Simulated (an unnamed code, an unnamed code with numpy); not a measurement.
# ZnSe (Stilleite) under uniaxial strain along [110], part 2 of 2

How do the gap, the valleys and the masses of ZnSe (Stilleite) change under stress along [110]?

unnamed code; DFT r2SCAN, spin-orbit coupling, plane waves, PAW; PAW set soft_1.

So far, gap on the ground-state mesh (eV): step 2 (tight relaxation) 1.74; step 8 (band edges, strain +0.5 %) 1.72; step 10 (band edges, strain -1 %) 1.73; step 12 (band edges, strain +1 %) 1.70; step 14 (band edges, strain -1.5 %) 1.72.

## 15. Cell, strain +1.5 %

The cell differs from the one that the last finished run ended in (c 3.947 → 4.067 Å, α 60.5 → 59.5°, β 60.5 → 59.5°; other edges change by under 0.2 %).

Input file input.yaml:

```yaml
crystal:
  lattice:
    - [0.0209325977, 2.8550062553, 2.8077820612]
    - [2.8550062553, 0.0209325977, 2.8077820612]
    - [2.8759388531, 2.8759388531, 0.0]
  atoms:
    - { symbol: Zn, position: [0.0, 0.0, 0.0] }
    - { symbol: Se, position: [0.75, 0.75, 0.75] }
kpoints:
  mp_grid: { grid: [6, 6, 6] }
hamiltonian:
  xc: r2scan
  pseudopotentials: { kind: paw_fr, paw: { folder: soft_1 } }
scf:
  occupations: { method: gaussian, width: 0.02 }
output:
  forces: true
  stress: true
  eigenvalues: true
magnetization:
  noncollinear: true
  spin_orbit: true
relax:
  adjacent_minimum: "off"
  f_tol: 0.001
  max_steps: 60
```

The run is started by

```console
$ dft run input.yaml --threads 4 --pin off --max-ram 9216MiB --backend cpu --events-out ev --progress --plain --runs-dir out
```

The job ended after 44 s (4 threads of Intel Xeon at 2.70GHz, shared host; peak memory 0.82 GiB).

With a free strain of +0.02 % and -0.91 %, built into this cell, the stress on the free axes is gone.

## 16. Band edges, strain +1.5 %

Input file input.yaml:

```yaml
crystal:
  lattice:
    - [0.0209325977, 2.8550062553, 2.8077820612]
    - [2.8550062553, 0.0209325977, 2.8077820612]
    - [2.8759388531, 2.8759388531, 1.0e-10]
  atoms:
    - { symbol: Zn, position: [-0.001221568, -0.001221568, 0.001221568] }
    - { symbol: Se, position: [0.751221568, 0.751221568, 0.748778432] }
kpoints:
  mp_grid: { grid: [6, 6, 6] }
hamiltonian:
  xc: r2scan
  pseudopotentials: { kind: paw_fr, paw: { folder: soft_1 } }
scf:
  occupations: { method: gaussian, width: 0.01 }
  n_extra_bands: 16
output:
  eigenvalues: true
  eigenstates:
    kpoints:
      - [0.0, 0.0, 0.0]
      - [2.6652e-05, 0.003635107, 0.003661759]
      - [0.003635107, 2.6652e-05, 0.003661759]
      - [0.003574979, 0.003574979, 0.0]
      - [0.002589255, 0.002589255, 0.005178509]
      - [-0.002551563, 0.002551563, 0.0]
      - [0.002546738, 0.005098301, 0.002589255]
      - [-0.002509046, 4.2517e-05, 0.002589255]
      [... 98 more points cut here ...]
magnetization:
  noncollinear: true
  spin_orbit: true
checkpoint:
  read: start.run
  write: ck
  compress: false
  write_wavefunctions: false
  write_every: 100000
```

Elapsed: 31 s, on 4 threads; peak memory 0.81 GiB; 1.9 min of CPU time.

Principal masses from central differences at 0.008 and 0.03 1/Å; none where several bands meet, where no mass tensor could be fitted or where the gap at the point is too small for a parabola; none for the valence maximum, since another band lies close below it and the curvature changes within a few kT or between the two step lengths. Band extrema:

```tsv
band	point	k1	k2	k3	valleys in the zone	degeneracy	E - E_VBM (eV)	direct gap there (eV)	m1 (m_e)	m2 (m_e)	m3 (m_e)	DOS mass of one valley (m_e)	conductivity mass (m_e)	non-parabolicity (1/eV)
conduction	Γ	0	0	0	1	2	1.678	1.678	0.119	0.121	0.125	0.121	0.121	0.65
valence	Γ	0	0	0	1	2	0	1.678	-	-	-	-	-	-
```

The gap is 1.678 eV, -60 meV against the first member of the series.

## 17. Cell, strain -2 %

The cell differs from the one that the last finished run ended in (c 4.067 → 3.927 Å, α 59.5 → 60.7°, β 59.5 → 60.7°; other edges change by under 0.2 %).

input.yaml, the sections that differ from step 16:

```yaml
crystal:
  lattice:
    - [-0.0280868893, 2.8048554371, 2.8662842423]
    - [2.8048554371, -0.0280868893, 2.8662842423]
    - [2.7767685478, 2.7767685478, 0.0]
  atoms:
    - { symbol: Zn, position: [0.0, 0.0, 0.0] }
    - { symbol: Se, position: [0.75, 0.75, 0.75] }
scf:
  occupations: { method: gaussian, width: 0.02 }
output:
  forces: true
  stress: true
  eigenvalues: true
relax:
  adjacent_minimum: "off"
  f_tol: 0.001
  max_steps: 60
# kpoints, hamiltonian, magnetization: as in step 16
# checkpoint: removed
```

Elapsed: 50 s, on 4 threads; peak memory 0.82 GiB; 3 min of CPU time.

With a free strain of -0.02 % and +1.16 %, built into this cell, the stress on the free axes is gone.

## 18. Band edges, strain -2 %

Input file input.yaml:

```yaml
crystal:
  lattice:
    - [-0.0280868893, 2.8048554371, 2.8662842423]
    - [2.8048554371, -0.0280868893, 2.8662842423]
    - [2.7767685478, 2.7767685478, 0.0]
  atoms:
    - { symbol: Zn, position: [0.0017125994, 0.0017125994, -0.0017125994] }
    - { symbol: Se, position: [0.7482874006, 0.7482874006, 0.7517125994] }
kpoints:
  mp_grid: { grid: [6, 6, 6] }
hamiltonian:
  xc: r2scan
  pseudopotentials: { kind: paw_fr, paw: { folder: soft_1 } }
scf:
  occupations: { method: gaussian, width: 0.01 }
  n_extra_bands: 16
output:
  eigenvalues: true
  eigenstates:
    kpoints:
      - [0.0, 0.0, 0.0]
      - [-3.5761e-05, 0.003571253, 0.003535492]
      - [0.003571253, -3.5761e-05, 0.003535492]
      - [0.003649466, 0.003649466, 0.0]
      - [0.00249997, 0.00249997, 0.00499994]
      - [-0.002550544, 0.002550544, 0.0]
      - [0.002555275, 0.00510582, 0.00249997]
      - [-0.00260585, -5.5305e-05, 0.00249997]
      [... 98 more points cut here ...]
magnetization:
  noncollinear: true
  spin_orbit: true
checkpoint:
  read: start.run
  write: ck
  compress: false
  write_wavefunctions: false
  write_every: 100000
```

Elapsed: 28 s, on 4 threads; peak memory 0.8 GiB; 1.8 min of CPU time.

Principal masses from central differences at 0.008 and 0.03 1/Å; none where several bands meet, where no mass tensor could be fitted or where the gap at the point is too small for a parabola. Band extrema:

```tsv
band	point	k1	k2	k3	valleys in the zone	degeneracy	E - E_VBM (eV)	direct gap there (eV)	m1 (m_e)	m2 (m_e)	m3 (m_e)	DOS mass of one valley (m_e)	conductivity mass (m_e)	non-parabolicity (1/eV)
conduction	Γ	0	0	0	1	2	1.712	1.712	0.12	0.124	0.128	0.124	0.124	0.59
valence	Γ	0	0	0	1	2	0	1.712	0.132	0.444	0.601	0.328	0.261	-
```

The gap is 1.712 eV, -27 meV against the first member of the series.

## 19. Cell, strain +2 %

The cell differs from the one that the last finished run ended in (c 3.927 → 4.087 Å, α 60.7 → 59.3°, β 60.7 → 59.3°; other edges change by under 0.2 %).

input.yaml, the sections that differ from step 18:

```yaml
crystal:
  lattice:
    - [0.0278764577, 2.8622295818, 2.7991752683]
    - [2.8622295818, 0.0278764577, 2.7991752683]
    - [2.8901060395, 2.8901060395, 0.0]
  atoms:
    - { symbol: Zn, position: [0.0, 0.0, 0.0] }
    - { symbol: Se, position: [0.75, 0.75, 0.75] }
scf:
  occupations: { method: gaussian, width: 0.02 }
output:
  forces: true
  stress: true
  eigenvalues: true
relax:
  adjacent_minimum: "off"
  f_tol: 0.001
  max_steps: 60
# kpoints, hamiltonian, magnetization: as in step 18
# checkpoint: removed
```

Wall time 45 s (4 threads); peak memory 0.82 GiB; 2.7 min of CPU time.

With a free strain of +0.03 % and -1.21 %, built into this cell, the stress on the free axes is gone.

## 20. Band edges, strain +2 %

Input file input.yaml:

```yaml
crystal:
  lattice:
    - [0.0278764577, 2.8622295818, 2.7991752683]
    - [2.8622295818, 0.0278764577, 2.7991752683]
    - [2.8901060395, 2.8901060395, 0.0]
  atoms:
    - { symbol: Zn, position: [-0.001615076, -0.001615076, 0.001615076] }
    - { symbol: Se, position: [0.751615076, 0.751615076, 0.748384924] }
kpoints:
  mp_grid: { grid: [6, 6, 6] }
hamiltonian:
  xc: r2scan
  pseudopotentials: { kind: paw_fr, paw: { folder: soft_1 } }
scf:
  occupations: { method: gaussian, width: 0.01 }
  n_extra_bands: 16
output:
  eigenvalues: true
  eigenstates:
    kpoints:
      - [0.0, 0.0, 0.0]
      - [3.5493e-05, 0.003644304, 0.003679797]
      - [0.003644304, 3.5493e-05, 0.003679797]
      - [0.003564021, 0.003564021, 0.0]
      - [0.00260201, 0.00260201, 0.005204019]
      - [-0.002551814, 0.002551814, 0.0]
      - [0.002545241, 0.005097055, 0.00260201]
      - [-0.002495046, 5.6769e-05, 0.00260201]
      [... 98 more points cut here ...]
magnetization:
  noncollinear: true
  spin_orbit: true
checkpoint:
  read: start.run
  write: ck
  compress: false
  write_wavefunctions: false
  write_every: 100000
```

Run time: 31 s. Hardware: 4 threads; peak memory 0.81 GiB.

Principal masses from central differences at 0.008 and 0.03 1/Å; none where several bands meet, where no mass tensor could be fitted or where the gap at the point is too small for a parabola; none for the valence maximum, since another band lies close below it and the curvature changes within a few kT or between the two step lengths. Band extrema:

```tsv
band	point	k1	k2	k3	valleys in the zone	degeneracy	E - E_VBM (eV)	direct gap there (eV)	m1 (m_e)	m2 (m_e)	m3 (m_e)	DOS mass of one valley (m_e)	conductivity mass (m_e)	non-parabolicity (1/eV)
conduction	Γ	0	0	0	1	2	1.658	1.658	0.118	0.121	0.125	0.121	0.121	0.56
valence	Γ	0	0	0	1	2	0	1.658	-	-	-	-	-	-
```

The gap is 1.658 eV, -81 meV against the first member of the series.

## 21. The series

This step: DFT r2SCAN, spin-orbit coupling, plane waves, PAW; PAW set soft_1 (unnamed code with numpy post-processing).

Strain along 110 imposed, the two axes across it free; first free axis [1-10], second 001. Series, by row:

```tsv
imposed strain	strain of the first free axis	strain of the second free axis	pressure (GPa)	volume (Å³/atom)	gap (eV)	VBM	CBM	electron conductivity mass (m_e)	hole conductivity mass (m_e)	next valence level below the top (eV)
-0.02	-1.70e-4	0.01159	0.57	22.55	1.712	Γ	Γ	0.124	0.261	0.1055
-0.015	-1.40e-4	0.00872	0.42	22.6	1.722	Γ	Γ	0.124	-	0.076
-0.01	-6.00e-5	0.00577	0.28	22.65	1.73	Γ	Γ	0.123	-	0.0486
-0.005	-3.00e-5	0.00289	0.13	22.7	1.736	Γ	Γ	0.123	-	0.0232
0	0	0	-0.01	22.75	1.739	Γ	Γ	0.123	0.726	-
0.005	3.00e-5	-0.00289	-0.15	22.8	1.718	Γ	Γ	0.122	-	0.0211
0.01	1.30e-4	-0.00603	-0.27	22.84	1.699	Γ	Γ	0.122	-	0.0405
0.015	2.20e-4	-0.00905	-0.4	22.89	1.678	Γ	Γ	0.121	-	0.0577
0.02	3.20e-4	-0.01209	-0.53	22.93	1.658	Γ	Γ	0.121	-	0.0731
```

## 22. What came out

```yaml
strain_minus_2: gap 1.712 eV, electron conductivity mass 0.124 mₑ
strain_minus_1p5: gap 1.722 eV, electron conductivity mass 0.124 mₑ
strain_minus_1: gap 1.730 eV, electron conductivity mass 0.123 mₑ
strain_minus_0p5: gap 1.736 eV, electron conductivity mass 0.123 mₑ
strain_plus_0: gap 1.739 eV, electron conductivity mass 0.123 mₑ
strain_plus_0p5: gap 1.718 eV, electron conductivity mass 0.122 mₑ
strain_plus_1: gap 1.699 eV, electron conductivity mass 0.122 mₑ
strain_plus_1p5: gap 1.678 eV, electron conductivity mass 0.121 mₑ
strain_plus_2: gap 1.658 eV, electron conductivity mass 0.121 mₑ
```

Under compression the gap changes by -14 meV for each per cent of compression (line through 5 points, worst residual 2 meV). Under tension the gap changes by -40 meV for each per cent of tension (line through 5 points, worst residual 0 meV). At small strain [1-10] responds with 0.01 times the imposed strain, and [001] with -0.58 times. The strain splits the valence top: the next level lies 49 meV below it at -1 % and 40 meV below it at +1 %. The structure type is kept, and no dislocations or phase changes relieve the strain. Valleys keep the names that they have in the unstrained crystal. Masses in the series are curvatures where the edge is a single band and thermal averages where it is degenerate or crowded, so they are not all alike in kind. Semilocal functionals usually give gaps that are too small, and light masses that are too light along with them. The PAW files were made for PBE, whichever functional acts on the valence electrons.

[Launcher and loader lines and one remark on files are left out of these logs.]

[Logs are printed without paths, hosts, clocks, repeated set-up lines and the standing remarks that a program may print on its own settings, such as how far it seeks lower states.]

[Hosts, paths, dates, database ids (printed as entryN), source tags and the programs' standing remarks are cut or masked in the printed files.]
